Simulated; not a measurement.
# Charge state 0 of V_Ga in GaN (P6_3mc)

Aim: the structure, spin and electronic states of V_Ga in GaN (P6_3mc) with charge 0. The model is a cell of 72 host atoms with 1 Ga taken out.

Calculated with an electronic-structure code; plane-wave PAW DFT, r2SCAN and HSE06; relaxation and single points of a defect supercell.

Most raw output is cut from this account.

### 1. The starting structure

The cell holds 71 atoms: 35 Ga and 36 N. Cell: a = 9.550 Å, b = 9.550 Å, c = 10.368 Å, α = 90.0°, β = 90.0°, γ = 120.0°. It derives from GaN (space group P6_3mc). Nearest the centre at fractional (0.444, 0.556, 0.500): N11 at 1.95 Å, N42 at 1.95 Å, N34 at 1.95 Å, N39 at 1.95 Å, Ga13 at 3.18 Å, Ga44 at 3.18 Å, Ga36 at 3.18 Å, Ga9 at 3.18 Å.

Structure file:

```xyz
71
Lattice="9.5498 0.0000 0.0000 -4.7749 8.2704 0.0000 0.0000 0.0000 10.3677" Properties=species:S:1:pos:R:3 pbc="T T T"
Ga    1.5916    0.9189    2.5873
Ga    0.0000    1.8378    5.1792
N     1.5916    0.9189    4.5405
N     0.0000    1.8378    1.9486
Ga    1.5916    0.9189    7.7711
Ga    0.0000    1.8378   10.3630
N     1.5916    0.9189    9.7243
N     0.0000    1.8378    7.1324
Ga    0.0000    3.6757    2.5873
Ga   -1.5917    4.5947    5.1792
N     0.0000    3.6757    4.5405
N    -1.5917    4.5947    1.9486
Ga    0.0000    3.6757    7.7711
Ga   -1.5917    4.5947   10.3630
N     0.0000    3.6757    9.7243
N    -1.5917    4.5947    7.1324
Ga   -1.5917    6.4325    2.5873
Ga   -3.1833    7.3515    5.1792
N    -1.5917    6.4325    4.5405
N    -3.1833    7.3515    1.9486
Ga   -1.5917    6.4325    7.7711
Ga   -3.1833    7.3515   10.3630
N    -1.5917    6.4325    9.7243
N    -3.1833    7.3515    7.1324
Ga    4.7750    0.9189    2.5873
Ga    3.1832    1.8378    5.1792
N     4.7750    0.9189    4.5405
N     3.1832    1.8378    1.9486
Ga    4.7750    0.9189    7.7711
Ga    3.1832    1.8378   10.3630
N     4.7750    0.9189    9.7243
N     3.1832    1.8378    7.1324
Ga    3.1833    3.6757    2.5873
N     3.1833    3.6757    4.5405
N     1.5916    4.5947    1.9486
Ga    3.1833    3.6757    7.7711
Ga    1.5916    4.5947   10.3630
N     3.1833    3.6757    9.7243
N     1.5916    4.5947    7.1324
Ga    1.5917    6.4325    2.5873
Ga    0.0000    7.3515    5.1792
N     1.5917    6.4325    4.5405
N     0.0000    7.3515    1.9486
Ga    1.5917    6.4325    7.7711
Ga    0.0000    7.3515   10.3630
N     1.5917    6.4325    9.7243
N     0.0000    7.3515    7.1324
Ga    7.9582    0.9189    2.5873
Ga    6.3666    1.8378    5.1792
N     7.9582    0.9189    4.5405
N     6.3666    1.8378    1.9486
Ga    7.9582    0.9189    7.7711
Ga    6.3666    1.8378   10.3630
N     7.9582    0.9189    9.7243
N     6.3666    1.8378    7.1324
Ga    6.3666    3.6757    2.5873
Ga    4.7749    4.5947    5.1792
N     6.3666    3.6757    4.5405
N     4.7749    4.5947    1.9486
Ga    6.3666    3.6757    7.7711
Ga    4.7749    4.5947   10.3630
N     6.3666    3.6757    9.7243
N     4.7749    4.5947    7.1324
Ga    4.7749    6.4325    2.5873
Ga    3.1833    7.3515    5.1792
N     4.7749    6.4325    4.5405
N     3.1833    7.3515    1.9486
Ga    4.7749    6.4325    7.7711
Ga    3.1833    7.3515   10.3630
N     4.7749    6.4325    9.7243
N     3.1833    7.3515    7.1324
```

Screening for the image-charge correction: ε∞ = (5.83, 5.83, 6.02), ε0 = (10.10, 10.10, 11.19), computed on the host (DFPT, PBEsol).

The cell's shortest repeat is 9.5 Å.

The run is spin-polarised, with the moment locked to 1 μB.

### 2. Relaxing the atoms, r2SCAN

Each atom starts 0.05 Å or so off its site in a random direction: a symmetric start keeps its symmetry, and would miss off-centre moves and Jahn–Teller distortions. Forces are taken at one point at (¼, ¼, ¼). The electron count is odd, so at least one spin is unpaired; this run locks the moment at 1 μB.

q0_M1.relax/input.yaml reads:

```yaml
crystal:
  lattice:
    - [3.18327261, 0.0, 0.0]
    - [-1.5916363, 2.75679494, 0.0]
    - [0.0, 0.0, 5.18383173]
  atoms:
    - { symbol: Ga, position: [0.666667, 0.333333, 0.499106] }
    - { symbol: Ga, position: [0.333333, 0.666667, 0.999106] }
    - { symbol: "N", position: [0.666667, 0.333333, 0.875894] }
    - { symbol: "N", position: [0.333333, 0.666667, 0.375894] }
  supercell: [3, 3, 2]
  defects: [{ vacancy: 33 }]
basis:
  ecutwfc: 500
  xc_grid: 2
hamiltonian:
  xc: r2scan
  pseudopotentials: { kind: paw, paw: { folder: soft_1 } }
kpoints:
  mp_grid: { grid: [1, 1, 1], shift: [0.25, 0.25, 0.25] }
magnetization:
  spin_polarized: true
  initial_magnetization: 1
  spin_locking: { lock_magnetization: hard }
scf:
  occupations: { method: fixed }
  max_iter: 80
output:
  forces: true
  charged_corrections:
    epsilon: [5.83, 5.83, 6.02]
    static_epsilon: [10.1, 10.1, 11.19]
    defect_position: [0.444444, 0.555556, 0.499553]
relax:
  f_tol: 0.02
  max_steps: 60
  random_displacement: { amplitude: 0.05, seed: 3554 }
checkpoint:
  write: "../q0_M1.relax.run"
  compress: false
  write_wavefunctions: true
  write_every: 100000
```

Started as:

```sh
dft run input.yaml --threads 32 --pin off --max-ram 84787MiB --backend cuda --events-out ev --progress --plain --runs-dir out --max-vram 78GiB
```

Wall time 17 s (1 × NVIDIA GB200 with 32 threads of Arm Neoverse V2, shared host); peak memory 2.3 GiB; 56 s of CPU time.

The steps of the relaxation:

| step | energy less that of the first step (eV) | largest force component (eV/Å) |
| --- | --- | --- |
| 1 | 0.0000 | 1.8139 |
| 2 | -1.7777 | 1.1681 |
| 3 | -2.3303 | 0.2055 |
| 4 | -2.2916 | 0.3529 |
| 5 | -2.3491 | 0.0703 |
| 6 | -2.3523 | 0.1001 |
| 7 | -2.3580 | 0.1349 |
| 8 | -2.3753 | 0.1357 |
| 9 | -2.3606 | 0.2751 |
| 10 | -2.3815 | 0.0364 |
| 11 | -2.3821 | 0.0065 |

Relaxation steps 4, 9 were tried and not accepted.

The atoms that moved most (Å, from the sites as typed, ahead of the random displacement, the mean shift of all atoms taken out):

| atom | dx | dy | dz | length |
| --- | --- | --- | --- | --- |
| N34 | 0.196 | -0.113 | -0.076 | 0.239 |
| N11 | -0.193 | -0.104 | -0.074 | 0.231 |
| N42 | -0.006 | 0.214 | -0.072 | 0.226 |
| Ga10 | -0.015 | 0.033 | 0.037 | 0.052 |
| Ga57 | 0.014 | 0.031 | 0.036 | 0.049 |
| Ga41 | -0.033 | -0.005 | 0.036 | 0.049 |
| Ga13 | 0.034 | 0.019 | -0.030 | 0.049 |
| Ga26 | -0.018 | -0.028 | 0.036 | 0.049 |

The largest force component ends at 0.0065 eV/Å, within the tolerance of 0.02 eV/Å. The energy fell by 2.38 eV, counted from the randomly displaced start.

The atoms nearest to the centre after the run:

```csv
atom,distance (Å)
N39,1.999
N42,2.173
N11,2.181
N34,2.182
Ga36,3.125
Ga13,3.130
Ga44,3.130
Ga57,3.193
Ga26,3.196
Ga65,3.196
Ga41,3.199
Ga2,3.201
Ga40,3.202
Ga10,3.203
Ga9,3.207
Ga33,3.214
```

### 3. Single point on the relaxed structure

Defect states can disperse in a cell of this size, so the energy is taken again at a 2×2×2 shifted mesh, on the relaxed structure. This run also reports how far each state near the gap is spread, and the spin density at the nuclei.

The sampling is now a 2×2×2 shifted mesh.

q0_M1.semi/input.yaml reads:

```yaml
crystal:
  checkpoint: "../q0_M1.relax.run"
  host: checkpoint
basis:
  ecutwfc: 500
  xc_grid: 2
hamiltonian:
  xc: r2scan
  pseudopotentials: { kind: paw, paw: { folder: soft_1 } }
kpoints:
  mp_grid: { grid: [2, 2, 2], shift: [0.5, 0.5, 0.5] }
magnetization:
  spin_polarized: true
  initial_magnetization: 1
  spin_locking: { lock_magnetization: hard }
scf:
  occupations: { method: fermi_dirac, width: 0.01 }
  max_iter: 80
output:
  forces: true
  charged_corrections:
    epsilon: [5.83, 5.83, 6.02]
    static_epsilon: [10.1, 10.1, 11.19]
    defect_position: [0.444444, 0.555556, 0.499553]
  eigenvalues: true
  eigenstates: { localisation: true }
  efg: {}
checkpoint:
  read: "../q0_M1.relax.run"
  write: "../q0_M1.semi.run"
  compress: false
  write_wavefunctions: false
  write_every: 100000
```

Elapsed: 9.5 s, on 1 × NVIDIA GB200 with 32 threads; peak memory 2.5 GiB.

Under r2SCAN at a 2×2×2 shifted mesh the largest force component on this structure is 0.12 eV/Å, so it isn't at rest in these settings.

States next to the filling edge at the first k-point, on the run's own zero (eigenstates.tsv). The participation number counts the atoms that a state is spread over, of 71; bands count from 0.

```csv
spin,band,energy (eV),occupation,participation,largest share on,share
down,311,8.491,1.00,42.4,N43,0.05
down,312,8.530,1.00,38.7,N39,0.06
down,313,8.552,1.00,42.9,N16,0.05
down,314,8.727,1.00,44.0,N50,0.04
down,315,8.823,1.00,43.8,N39,0.04
down,316,9.270,1.00,4.0,N39,0.48
down,317,10.052,0.00,4.0,N42,0.37
down,318,10.152,0.00,5.2,N11,0.32
down,319,13.088,0.00,67.9,N24,0.02
down,320,13.818,0.00,59.8,N32,0.03
down,321,13.926,0.00,58.4,N35,0.04
up,312,8.492,1.00,40.6,N16,0.05
up,313,8.515,1.00,43.4,N39,0.05
up,314,8.538,1.00,42.7,N16,0.04
up,315,8.695,1.00,39.2,N39,0.07
up,316,8.790,1.00,41.6,N39,0.04
up,317,8.998,1.00,5.2,N39,0.42
up,318,10.150,0.00,2.2,N34,0.66
up,319,13.050,0.00,68.0,N24,0.02
up,320,13.818,0.00,60.1,N32,0.02
up,321,13.886,0.00,58.7,N35,0.04
up,322,14.139,0.00,63.1,Ga49,0.03
```

Under r2SCAN at the first k-point of a 2×2×2 shifted mesh, the highest filled state is spin down, spread over 4 of 71 atoms, and the lowest empty one, 0.78 eV above it, is spin down, spread over 4 of 71 atoms.

The largest moments in the atoms' spheres: N34 -0.59, N11 0.56, N42 0.56, N39 0.14, N50 0.07, N38 0.01 μB.

### 4. Relaxation, HSE06

A change of functional changes the forces, most of all where a carrier localises, so the structure is relaxed again under HSE06.

The sampling is now one point at (¼, ¼, ¼).

q0_M1.hrelax/input.yaml reads:

```yaml
crystal:
  checkpoint: "../q0_M1.relax.run"
  host: checkpoint
basis:
  ecutwfc: 420
  xc_grid: 2
hamiltonian:
  xc: hse06
  pseudopotentials: { kind: paw, paw: { folder: soft_1 } }
kpoints:
  mp_grid: { grid: [1, 1, 1], shift: [0.25, 0.25, 0.25] }
magnetization:
  spin_polarized: true
  initial_magnetization: 1
  spin_locking: { lock_magnetization: hard }
scf:
  occupations: { method: fixed }
  max_iter: 80
output:
  forces: true
  charged_corrections:
    epsilon: [5.83, 5.83, 6.02]
    static_epsilon: [10.1, 10.1, 11.19]
    defect_position: [0.444444, 0.555556, 0.499553]
relax:
  f_tol: 0.03
  max_steps: 40
  escape_saddle: false
checkpoint:
  write: "../q0_M1.hrelax.run"
  compress: false
  write_wavefunctions: true
  write_every: 100000
```

The job ended after 38 s (1 × NVIDIA GB200 with 32 threads; peak memory 2.6 GiB; 2.8 min of CPU time).

Step by step:

| step | energy less that of the first step (eV) | largest force component (eV/Å) |
| --- | --- | --- |
| 1 | 0.0000 | 0.2827 |
| 2 | -0.0156 | 0.1211 |
| 3 | -0.0184 | 0.0300 |
| 4 | -0.0186 | 0.0084 |

The atoms that moved most (Å):

```
atom      dx      dy      dz  length
 N42   0.003   0.021  -0.011   0.024
 N11  -0.014  -0.011  -0.010   0.021
Ga40   0.000   0.005  -0.020   0.021
 Ga9  -0.004  -0.002  -0.018   0.018
Ga33   0.001   0.000  -0.014   0.014
Ga65   0.010   0.006   0.006   0.013
Ga41  -0.007   0.008   0.005   0.012
Ga44   0.000  -0.011   0.003   0.011
```

The largest force component ends at 0.0084 eV/Å, within the tolerance of 0.03 eV/Å. The energy fell by 0.02 eV.

The atoms nearest to the centre after the run:

| atom | distance (Å) |
| --- | --- |
| N39 | 1.993 |
| N34 | 2.189 |
| N42 | 2.197 |
| N11 | 2.201 |
| Ga36 | 3.124 |
| Ga44 | 3.126 |
| Ga13 | 3.127 |
| Ga57 | 3.200 |
| Ga26 | 3.201 |
| Ga65 | 3.206 |
| Ga2 | 3.209 |
| Ga41 | 3.210 |
| Ga10 | 3.212 |
| Ga40 | 3.222 |
| Ga9 | 3.224 |
| Ga33 | 3.225 |

### 5. Levels and charges at this geometry

This run also reports how far each state near the gap is spread, and the spin density at the nuclei.

q0_M1.hyb/input.yaml reads:

```yaml
crystal:
  checkpoint: "../q0_M1.hrelax.run"
  host: checkpoint
basis:
  ecutwfc: 420
  xc_grid: 2
hamiltonian:
  xc: hse06
  pseudopotentials: { kind: paw, paw: { folder: soft_1 } }
kpoints:
  mp_grid: { grid: [1, 1, 1], shift: [0.25, 0.25, 0.25] }
magnetization:
  spin_polarized: true
  initial_magnetization: 1
  spin_locking: { lock_magnetization: hard }
scf:
  occupations: { method: fermi_dirac, width: 0.01 }
  max_iter: 80
output:
  forces: true
  charged_corrections:
    epsilon: [5.83, 5.83, 6.02]
    static_epsilon: [10.1, 10.1, 11.19]
    defect_position: [0.444444, 0.555556, 0.499553]
  eigenvalues: true
  eigenstates: { localisation: true }
  efg: {}
checkpoint:
  read: "../q0_M1.hrelax.run"
  write: "../q0_M1.hyb.run"
  compress: false
  write_wavefunctions: false
  write_every: 100000
```

It took 16 s on 1 × NVIDIA GB200 with 32 threads; peak memory 2.8 GiB.

Under HSE06 at one point at (¼, ¼, ¼), the highest filled state is spin down, spread over 3 of 71 atoms, and the lowest empty one, 1.75 eV above it, is spin down, spread over 4 of 71 atoms.

The largest moments in the atoms' spheres: N11 0.62, N42 0.62, N34 -0.62, N50 0.05, N39 0.03, N43 0.01 μB.

From the caveats of place-levels on the HSE06 run of this state at one point at (¼, ¼, ¼), each cut to its opening words:

- charge 0 (1 μB): its displacements don't fall off away from the defect: farther atoms stand 0.01 Å off the host's places
- charge 0 (1 μB): flagged: stability check not made

### 6. Outcome

| Quantity | Value |
| --- | --- |
| charge | 0 |
| total moment | 1.00 μB, locked in the input |
| energy over the lowest state of this charge, uncorrected | 0.04 eV |
| energy gained in the first finished relaxation of this state as set up | 2.38 eV, from the randomly displaced start |
| largest displacement from the ideal sites (HSE06) | 0.25 Å, counted against the far atoms |
| atoms nearest to the centre (HSE06) | N 1.99, N 2.19, N 2.20, N 2.20, Ga 3.12, Ga 3.13, Ga 3.13 Å |
| highest filled state at the first k-point (r2SCAN, 2×2×2 shifted mesh) | spin down, spread over 4 of 71 atoms |
| lowest empty state at the first k-point (r2SCAN, 2×2×2 shifted mesh) | 0.78 eV above it, spin down, spread over 4 of 71 atoms |
| largest moment in an atom's sphere (r2SCAN, 2×2×2 shifted mesh) | -0.59 μB on N34, 2.2 Å from the centre; 2 others come within a tenth of that |
| highest filled state at the first k-point (HSE06, one point at (¼, ¼, ¼)) | spin down, spread over 3 of 71 atoms |
| lowest empty state at the first k-point (HSE06, one point at (¼, ¼, ¼)) | 1.75 eV above it, spin down, spread over 4 of 71 atoms |
| largest moment in an atom's sphere (HSE06, one point at (¼, ¼, ¼)) | 0.62 μB on N11, 2.2 Å from the centre; 2 others come within a tenth of that |

What this shows: With three holes on this vacancy, spin 3/2 (3 μB) is the likely ground state, so this state at a lower moment may be an excited one. place-levels (HSE06) holds charge 0 at 3 μB (lowest) and 1 μB (0.04 eV over the lowest), and puts (+1/0) at 0.64 eV and (0/−1) at 1.33 eV above the valence top, with a gap of 3.20 eV. At charge 0 the cell relaxes by 2.38 eV from its start (a figure that depends in part on that start) in its first finished relaxation; after the last one (HSE06) atoms stand up to 0.25 Å from the ideal sites; at the first k-point (r2SCAN, 2×2×2 shifted mesh) the highest filled state is spread over 4 of 71 atoms and the lowest empty one lies 0.78 eV above it. Another run of this charge, with another spin or start, lies 0.04 eV lower under HSE06 at one point at (¼, ¼, ¼), a margin that sampling or further relaxation can turn. The energy fell by 2.382 eV from the randomly displaced start; against the sites as typed, N34 ends farthest off, by 0.24 Å, once the mean shift is taken out. Under r2SCAN at a 2×2×2 shifted mesh the largest force component on this structure is 0.12 eV/Å, so it isn't at rest in these settings. Under HSE06, first to last step the energy falls by 0.019 eV; the largest move, 0.024 Å, is that of N42. Keep in mind (HSE06 results): one k-point off the zone centre stands for the whole zone.

[Logs are printed without paths, hosts, clocks, repeated set-up lines and the standing remarks that a program may print on its own settings, such as how far it seeks lower states.]

[Hosts, paths, dates, database ids (printed as entryN), source tags and the programs' standing remarks are cut or masked in the printed files.]

[A defect's name tells the site on which it was built; relaxed atoms can leave that site.]

[For some hosts the program warned that the k-mesh of the response run may be too coarse for force constants and the static dielectric constant; such warnings are not shown here.]
